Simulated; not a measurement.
Planning a run of the program on Na vacancy plus H vacancy in NaH (30-atom cell). The input:

```yaml
crystal:
  lattice:
    - [-4.88, 4.88, 4.88]
    - [4.88, -4.88, 4.88]
    - [4.88, 4.88, -4.88]
  atoms:
    - { symbol: Na, position: [0.2465259037, 0.2465259037, 0.49390922] }
    - { symbol: Na, position: [0.4842146244, 0.4842146244, 0.0] }
    - { symbol: Na, position: [0.7526166837, 0.7526166837, 0.50609078] }
    - { symbol: Na, position: [0.2393470682, 0.4807449683, 0.2413979001] }
    - { symbol: Na, position: [0.4835480345, 0.7548457215, 0.728702313] }
    - { symbol: Na, position: [0.7548457215, 0.0261434085, 0.271297687] }
    - { symbol: Na, position: [-0.0020508319, 0.2393470682, 0.7586020999] }
    - { symbol: Na, position: [0.5006120638, 0.0006120638, 0.5] }
    - { symbol: Na, position: [0.7526166837, 0.2465259037, 0.0] }
    - { symbol: Na, position: [0.0006120638, 0.5006120638, 0.5] }
    - { symbol: Na, position: [0.2465259037, 0.7526166837, 0.0] }
    - { symbol: Na, position: [0.7548457215, 0.4835480345, 0.728702313] }
    - { symbol: Na, position: [0.0261434085, 0.7548457215, 0.271297687] }
    - { symbol: Na, position: [0.2393470682, -0.0020508319, 0.7586020999] }
    - { symbol: Na, position: [0.4807449683, 0.2393470682, 0.2413979001] }
    - { symbol: H, position: [0.5038826394, 0.5038826394, 0.5051100712] }
    - { symbol: H, position: [-0.0012274318, -0.0012274318, 0.4948899288] }
    - { symbol: H, position: [0.2602037252, 0.2602037252, 0.0] }
    - { symbol: H, position: [0.7276005567, -0.0036360852, 0.7312366419] }
    - { symbol: H, position: [-0.0036360852, 0.265127273, 0.2687633581] }
    - { symbol: H, position: [0.2677021424, 0.5100077125, 0.7576944299] }
    - { symbol: H, position: [0.5100077125, 0.7523132826, 0.2423055701] }
    - { symbol: H, position: [-0.0012274318, 0.5038826394, 0.0] }
    - { symbol: H, position: [0.2492521323, 0.7492521323, 0.5] }
    - { symbol: H, position: [0.5038826394, -0.0012274318, 0.0] }
    - { symbol: H, position: [0.7492521323, 0.2492521323, 0.5] }
    - { symbol: H, position: [0.265127273, -0.0036360852, 0.2687633581] }
    - { symbol: H, position: [0.5100077125, 0.2677021424, 0.7576944299] }
    - { symbol: H, position: [0.7523132826, 0.5100077125, 0.2423055701] }
    - { symbol: H, position: [-0.0036360852, 0.7276005567, 0.7312366419] }
kpoints:
  mp_grid: { grid: [2, 2, 2] }
hamiltonian:
  xc: hse06
  pseudopotentials: { kind: paw, paw: { folder: soft_1 } }
scf:
  occupations: { method: fixed }
  n_extra_bands: 7
output:
  eigenvalues: true
```

```sh
dft run input.yaml --threads 4 --pin off --max-ram 17510MiB --backend cpu --events-out ev --progress --plain --runs-dir out
```

**Question.** Estimate wall time and host memory on 4 threads of Arm Neoverse V2, shared host.

It took 43 s; on shared hardware allow 22 s to 86 s. Peak host memory was 4.0 GiB. The sizes that set the cost: 8949 plane waves a state, 4 irreducible k points and 14 SCF cycles.

Exact exchange couples every pair of k points and filled bands, so it costs far more than a semilocal run.

[Paths, hosts, dates, memory and timing lines, banners, echoed tables and standing remarks are left out of the program output.]

[Logs are printed without paths, hosts, clocks, repeated set-up lines and the standing remarks that a program may print on its own settings, such as how far it seeks lower states.]

[Runs of the session that timed out or met a known fault of the program may be left out.]

[Cells called generated may have been cut or substituted from an entry of the Crystallography Open Database or the Materials Project.]

[Hosts, paths, dates, database ids (printed as entryN), source tags and the programs' standing remarks are cut or masked in the printed files.]
